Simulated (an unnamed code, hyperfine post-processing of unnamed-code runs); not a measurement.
**Where the muon stops in InF3**

Aim: the sites at which an implanted muon comes to rest in InF3, and what a muon-spin experiment would see there. The muon is a hydrogen atom in the runs.

Calculated with the unnamed code; DFT, PBE, plane-wave PAW, PAW set soft_1, spin-polarised where the cell is neutral, scalar-relativistic.

Report form: the programs' logs are mostly left out.

**1. The starting structure**

The cell holds 17 atoms: 4 In, 12 F and 1 H. Cell: a = 5.410 Å, b = 5.721 Å, c = 9.371 Å, α = 74.2°, β = 90.0°, γ = 61.8°. It derives from InF3. Nearest the centre at fractional (0.430, 0.113, 0.152): H17 at 0.00 Å, F12 at 2.15 Å, F13 at 2.22 Å, F16 at 2.28 Å, F6 at 2.37 Å, F10 at 2.40 Å, F8 at 2.46 Å, In4 at 2.94 Å. The cell carries charge +1.

**2. Start at (0.430, 0.113, 0.152), cell charge +1**

The muon is put into a void, 2.15 Å from the nearest atom. The cell has one electron fewer, as for a bare positive muon.

File input.yaml:

```yaml
crystal:
  lattice:
    - [-5.4103, 0.0, 0.0]
    - [-2.70515, 1.56181908, 4.7925]
    - [0.0, 9.37091448, 0.0]
  atoms:
    - { symbol: In, position: [0.0, 0.0, 0.0] }
    - { symbol: In, position: [0.5, 0.0, 0.5] }
    - { symbol: In, position: [0.25, 0.5, 0.75] }
    - { symbol: In, position: [0.75, 0.5, 0.25] }
    - { symbol: F, position: [0.8208, 0.75, 0.6792] }
    - { symbol: F, position: [0.3208, 0.75, 0.1792] }
    - { symbol: F, position: [0.3208, 0.75, 0.5708] }
    - { symbol: F, position: [0.8208, 0.75, 0.0708] }
    - { symbol: F, position: [0.2334, 0.75, 0.875] }
    - { symbol: F, position: [0.7334, 0.75, 0.375] }
    - { symbol: F, position: [0.6792, 0.25, 0.8208] }
    - { symbol: F, position: [0.1792, 0.25, 0.3208] }
    - { symbol: F, position: [0.1792, 0.25, 0.9292] }
    - { symbol: F, position: [0.6792, 0.25, 0.4292] }
    - { symbol: F, position: [0.2666, 0.25, 0.625] }
    - { symbol: F, position: [0.7666, 0.25, 0.125] }
    - { symbol: H, position: [0.43034, 0.11348, 0.15205] }
total_charge: 1
kpoints:
  mp_grid: { grid: [2, 2, 2] }
scf:
  lower_state_search: "off"
  occupations: { method: fermi_dirac, width: 0.02 }
hamiltonian:
  xc: pbe
  pseudopotentials: { kind: paw, paw: { folder: soft_1 } }
output:
  forces: true
# [... lines on directions and stored grids left out ...]
relax:
  f_tol: 0.03
  max_steps: 35
```

Run with:

```sh
$ dft run input.yaml --threads 4 --pin off --max-ram 8192MiB --backend cpu --events-out ev --progress --plain --runs-dir out
```

It took 32 s on 4 threads of Arm Neoverse V1, shared host; peak memory 0.78 GiB.

Step by step:

```csv
step,energy less that of the first step (eV),largest force component (eV/Å)
1,0.0000,1.7364
2,-1.1572,1.4553
3,-1.9959,1.7480
4,-2.9731,2.4950
5,-3.6651,2.2038
6,-4.0628,1.1546
7,-4.1648,0.4311
8,-4.1852,0.2354
9,-4.1986,0.1677
10,-4.2032,0.1343
11,-4.2044,0.0477
12,-4.2050,0.0105
```

The atoms that moved most (Å):

| atom | dx | dy | dz | length |
| --- | --- | --- | --- | --- |
| H17 | 0.643 | 0.075 | 0.660 | 0.925 |
| F12 | -0.197 | -0.730 | 0.025 | 0.757 |
| F13 | -0.174 | 0.420 | -0.034 | 0.456 |
| F5 | -0.007 | 0.263 | -0.183 | 0.320 |
| In2 | -0.166 | 0.127 | -0.188 | 0.281 |
| F6 | 0.198 | 0.198 | -0.006 | 0.280 |
| F11 | -0.188 | -0.180 | -0.033 | 0.262 |
| F9 | -0.218 | 0.073 | -0.047 | 0.234 |

The relaxed structure:

```
In F H
1.0
    -5.41030    0.00000    0.00000
    -2.70515    1.56182    4.79250
     0.00000    9.37091    0.00000
In F H
4 12 1
Direct
  0.00011 0.99397 0.00057
  0.55035 0.96080 0.52009
  0.27995 0.48507 0.75984
  0.72399 0.50856 0.24219
  0.84110 0.71189 0.71358
  0.28485 0.74879 0.20054
  0.31259 0.76129 0.56371
  0.78874 0.75975 0.05643
  0.27848 0.74026 0.88436
  0.76324 0.72676 0.37879
  0.71742 0.24308 0.80277
  0.21291 0.25531 0.24198
  0.21489 0.24281 0.97525
  0.71524 0.22281 0.43340
  0.27673 0.24665 0.62273
  0.72710 0.25450 0.11872
  0.24262 0.25118 0.13710
```

Nearest to the muon at the end: F 1.00 Å, F 1.54 Å, F 2.64 Å, F 2.67 Å, F 2.67 Å, In 2.81 Å. The second moment of the nuclear dipoles gives a zero-field width Δ of 1.678 μs⁻¹; so close to fluorine the signal oscillates rather than decays.

With ¹⁹F at 1.00 Å and ¹⁹F at 1.54 Å as the nearest spin-1/2 nuclei, the zero-field signal is simulated from their dipoles alone.

Zero field, powder, muon with the nuclei of the cluster table alone, static positions. Muon polarisation, P(t) against time:

| time (μs) | muon polarisation, P(t) |
| --- | --- |
| 0.0 | 1 |
| 0.5 | 0.457 |
| 1.0 | -0.0579 |
| 1.5 | 0.229 |
| 2.0 | 0.246 |
| 2.5 | -0.109 |
| 3.0 | 0.0311 |
| 3.5 | 0.200 |
| 4.0 | -0.0604 |
| 4.5 | -0.0132 |
| 5.0 | 0.328 |
| 5.5 | 0.294 |
| 6.0 | 0.195 |
| 6.5 | 0.252 |
| 7.0 | 0.108 |
| 7.5 | 0.208 |
| 8.0 | 0.732 |
| 8.5 | 0.620 |
| 9.0 | -0.0423 |
| 9.5 | -0.00663 |
| 10.0 | 0.280 |
| 10.5 | -0.104 |
| 11.0 | -0.246 |
| 11.5 | 0.242 |
| 12.0 | 0.211 |
| 12.5 | -0.112 |
| 13.0 | 0.338 |
| 13.5 | 0.791 |
| 14.0 | 0.417 |
| 14.5 | 0.0896 |
| 15.0 | 0.192 |

The relaxation ends 247 meV an atom lower, with a largest force component of 0.011 eV/Å.

**3. Start at (0.430, 0.113, 0.152), neutral cell**

The muon is put into a void, 2.15 Å from the nearest atom. The cell keeps the electron, as for muonium.

Edit input.yaml of step 2 so:

```diff
@@ -22,4 +22,5 @@
     - { symbol: F, position: [0.7666, 0.25, 0.125] }
-    - { symbol: H, position: [0.43034, 0.11348, 0.15205] }
-total_charge: 1
+    - { symbol: H, position: [0.43034, 0.11348, 0.15205], spin: 0.8 }
+magnetization:
+  spin_polarized: true
 kpoints:
```

Wall time 35 s (4 threads); peak memory 0.86 GiB; 2.3 min of CPU time.

The steps of the relaxation:

```csv
step,energy less that of the first step (eV),largest force component (eV/Å)
1,0.0000,0.4396
2,-0.2544,0.2277
3,-0.3317,0.0988
4,-0.3420,0.0521
5,-0.3437,0.0383
6,-0.3448,0.0152
7,-0.3454,0.0106
```

The atoms that moved most (Å):

```
atom      dx      dy      dz  length
  F8   0.049  -0.170  -0.044   0.182
  F6   0.146   0.089  -0.061   0.181
 F10  -0.155   0.081  -0.035   0.179
  F5   0.069   0.160   0.039   0.179
 F15   0.167   0.014   0.015   0.169
 H17  -0.069  -0.024  -0.146   0.163
  F9  -0.159  -0.015   0.005   0.160
  F7   0.071  -0.138   0.017   0.156
```

Final coordinates:

```xyz
17
Lattice="-5.4103 0.0000 0.0000 -2.7052 1.5618 4.7925 0.0000 9.3709 0.0000" Properties=species:S:1:pos:R:3 pbc="T T T"
In    0.0113   -0.0296    0.0032
In   -2.7063    4.7173    0.0221
In   -2.7026    7.7887    2.4280
In   -5.4030    3.1455    2.4527
F    -6.4007    7.6964    3.6332
F    -3.6188    2.9396    3.5331
F    -3.6934    6.3821    3.6118
F    -6.4210    1.6646    3.5502
F    -3.4505    9.3555    3.5991
F    -6.1523    4.7667    3.5592
F    -4.4023    7.9482    1.2065
F    -1.6850    3.3449    1.2298
F    -1.6905    9.1614    1.2127
F    -4.4079    4.5330    1.2246
F    -1.9514    6.2612    1.2133
F    -4.7696    1.5632    1.2134
H    -2.7045    1.5780    0.3982
```

Nearest to the muon at the end: F 2.20 Å, F 2.21 Å, F 2.22 Å, F 2.42 Å, F 2.43 Å, F 2.45 Å. The cell's moment is 1.00 μB; no contact coupling was obtained.

**4. Start at (0.777, 0.750, 0.527), cell charge +1**

The muon is put 1.44 Å from its nearest atom, a rough guess at a bonding site. The cell has one electron fewer, as for a bare positive muon.

Edit input.yaml of step 3 so:

```diff
@@ -22,5 +22,4 @@
     - { symbol: F, position: [0.7666, 0.25, 0.125] }
-    - { symbol: H, position: [0.43034, 0.11348, 0.15205], spin: 0.8 }
-magnetization:
-  spin_polarized: true
+    - { symbol: H, position: [0.7771, 0.75, 0.5271] }
+total_charge: 1
 kpoints:
@@ -35,3 +34,2 @@
   forces: true
-# [... lines on directions and stored grids left out ...]
 relax:
```

It took 35 s on 4 threads; peak memory 0.75 GiB.

Relaxation path:

| step | energy less that of the first step (eV) | largest force component (eV/Å) |
| --- | --- | --- |
| 1 | 0.0000 | 8.9092 |
| 2 | -2.9280 | 3.8999 |
| 3 | -4.3988 | 1.2958 |
| 4 | -4.6940 | 0.3771 |
| 5 | -4.7085 | 0.2948 |
| 6 | -4.7203 | 0.2030 |
| 7 | -4.7263 | 0.0708 |
| 8 | -4.7275 | 0.0520 |
| 9 | -4.7283 | 0.0696 |
| 10 | -4.7316 | 0.1654 |
| 11 | -4.6750 | 2.0127 |
| 12 | -4.7492 | 0.1768 |
| 13 | -4.7602 | 0.1463 |
| 14 | -4.7659 | 0.0805 |
| 15 | -4.7675 | 0.0487 |
| 16 | -4.7682 | 0.0451 |
| 17 | -4.7686 | 0.0187 |

Relaxation step 11 was tried and not accepted.

The atoms that moved most (Å):

```
atom      dx      dy      dz  length
 H17  -0.099   0.283  -0.769   0.825
  F5   0.130  -0.267  -0.306   0.427
 F11  -0.231  -0.263  -0.104   0.365
 F12  -0.014  -0.311   0.165   0.352
  F6   0.133   0.280   0.120   0.332
 In2   0.167  -0.143   0.244   0.329
 In3  -0.259   0.153  -0.054   0.306
 F16   0.229  -0.112   0.152   0.297
```

Nearest to the muon at the end: F 0.99 Å, F 1.67 Å, F 1.92 Å, In 2.48 Å, In 2.62 Å, F 2.83 Å. The second moment of the nuclear dipoles gives a zero-field width Δ of 1.719 μs⁻¹; so close to fluorine the signal oscillates rather than decays.

**5. Start at (0.876, 0.590, 0.584), neutral cell**

The electron is added to the relaxed positive state, to see whether it binds there.

File input.yaml:

```yaml
crystal:
  lattice:
    - [-5.4103, 0.0, 0.0]
    - [-2.70515, 1.56181908, 4.7925]
    - [0.0, 9.37091448, 0.0]
  atoms:
    - { symbol: In, position: [0.003397646, 0.009079176, 0.0046763206] }
    - { symbol: In, position: [0.4436099898, 0.0509039282, 0.4762797187] }
    - { symbol: In, position: [0.3035148526, 0.4886997389, 0.7682321247] }
    - { symbol: In, position: [0.7208296592, 0.5218067954, 0.2371636216] }
    - { symbol: F, position: [0.8286162071, 0.6861482419, 0.6613295423] }
    - { symbol: F, position: [0.2837855177, 0.7749959552, 0.2049160922] }
    - { symbol: F, position: [0.28643317, 0.7831836629, 0.5715192994] }
    - { symbol: F, position: [0.7793163444, 0.7875301148, 0.0557587112] }
    - { symbol: F, position: [0.2759521074, 0.7567323242, 0.8835483701] }
    - { symbol: F, position: [0.7433800576, 0.7160572676, 0.4014647932] }
    - { symbol: F, position: [0.7327387736, 0.2282232444, 0.7963662892] }
    - { symbol: F, position: [0.1645426339, 0.284442667, 0.2819230591] }
    - { symbol: F, position: [0.1805181786, 0.2756221946, 0.9408011676] }
    - { symbol: F, position: [0.6928283836, 0.2376202198, 0.4287823348] }
    - { symbol: F, position: [0.253645016, 0.2776258984, 0.6226081132] }
    - { symbol: F, position: [0.7084089057, 0.2817323419, 0.1077326054] }
    - { symbol: H, position: [0.8755825567, 0.5895962287, 0.5839978366], spin: 0.8 }
magnetization:
  spin_polarized: true
kpoints:
  mp_grid: { grid: [2, 2, 2] }
scf:
  lower_state_search: "off"
  occupations: { method: fermi_dirac, width: 0.02 }
hamiltonian:
  xc: pbe
  pseudopotentials: { kind: paw, paw: { folder: soft_1 } }
output:
  forces: true
# [... lines on directions and stored grids left out ...]
relax:
  f_tol: 0.03
  max_steps: 35
```

Wall time 86 s (4 threads); peak memory 0.86 GiB.

Relaxation path:

```
step  energy less that of the first step (eV)  largest force component (eV/Å)
   1                                   0.0000                          0.4759
   2                                  -0.1184                          0.1853
   3                                  -0.1379                          0.3297
   4                                  -0.1422                          0.6732
   5                                  -0.1533                          0.0730
   6                                  -0.1657                          0.1456
   7                                  -0.1742                          0.1109
   8                                  -0.1905                          0.3406
   9                                  -0.2130                          0.1404
  10                                  -0.1889                          0.4388
  11                                  -0.2240                          0.0337
  12                                  -0.2249                          0.0366
  13                                  -0.2252                          0.0230
```

Relaxation step 10 was tried and not accepted.

The atoms that moved most (Å):

| atom | dx | dy | dz | length |
| --- | --- | --- | --- | --- |
| H17 | -0.105 | 0.228 | -0.370 | 0.447 |
| F10 | -0.105 | -0.230 | 0.231 | 0.343 |
| F9 | -0.187 | 0.064 | 0.051 | 0.203 |
| F15 | 0.156 | -0.021 | 0.100 | 0.187 |
| F5 | 0.155 | -0.007 | -0.087 | 0.178 |
| F14 | -0.012 | 0.114 | 0.114 | 0.161 |
| F11 | 0.009 | -0.086 | -0.116 | 0.145 |
| In3 | -0.083 | 0.055 | 0.039 | 0.107 |

Final coordinates:

```
In F H
1.0
    -5.41030    0.00000    0.00000
    -2.70515    1.56182    4.79250
     0.00000    9.37091    0.00000
In F H
4 12 1
Direct
  0.00394 0.01019 0.00560
  0.45115 0.04742 0.47455
  0.31480 0.49678 0.77278
  0.72013 0.52636 0.23566
  0.80895 0.66804 0.66359
  0.27659 0.76517 0.20927
  0.26990 0.79421 0.56559
  0.77946 0.78527 0.04661
  0.30516 0.76727 0.88857
  0.73864 0.76434 0.36889
  0.74315 0.20399 0.79124
  0.16477 0.28070 0.27642
  0.17106 0.28678 0.94477
  0.68310 0.26144 0.43693
  0.21431 0.29849 0.61689
  0.69842 0.28109 0.10859
  0.93357 0.51245 0.62115
```

Nearest to the muon at the end: F 1.02 Å, F 1.44 Å, F 2.34 Å, In 2.46 Å, F 2.63 Å, In 2.87 Å. The cell's moment is 0.00 μB: the start moment was lost and the run ended unpolarised, so it gives no muonium coupling; whether a polarised solution lies lower at this site wasn't tested.

**6. The sites together**

```
start  cell charge  energy above the lowest of this charge (eV)  nearest atoms (Å)  A_iso (MHz)  Δ (μs⁻¹)
    1           +1                                         0.00     F 1.00, F 1.54            -     1.678
    1            0                                         1.02     F 2.20, F 2.21            -         -
    2           +1                                         0.20     F 0.99, F 1.67            -     1.719
    2            0                                         0.00     F 1.02, F 1.44            -         -
```

**7. What came out**

```
lowest site found, positive muon : F 1.00, F 1.54 Å; Δ 1.678 μs⁻¹
lowest site found, neutral cell  : F 1.02, F 1.44 Å; no coupling read
```

**Reading.** The positive muon binds to one F at 1.00 Å. In zero field the polarisation of the positive muon would oscillate slowly, by dipolar coupling to the two nearest spins. Only a few starting points were tried, so a lower site may exist. The muon is held at rest: its zero-point motion, several tenths of an eV, can reorder sites and changes contact couplings. A charged cell sits in a uniform background, and the muon's images lie only 5.4 Å apart, which can shift site energies by tenths of an eV. Semilocal functionals tend to spread the electron of a neutral centre too far.

[Logs are printed without paths, hosts, clocks, repeated set-up lines and the standing remarks that a program may print on its own settings, such as how far it seeks lower states.]

[Hosts, paths, dates, database ids (printed as entryN), source tags and the programs' standing remarks are cut or masked in the printed files.]
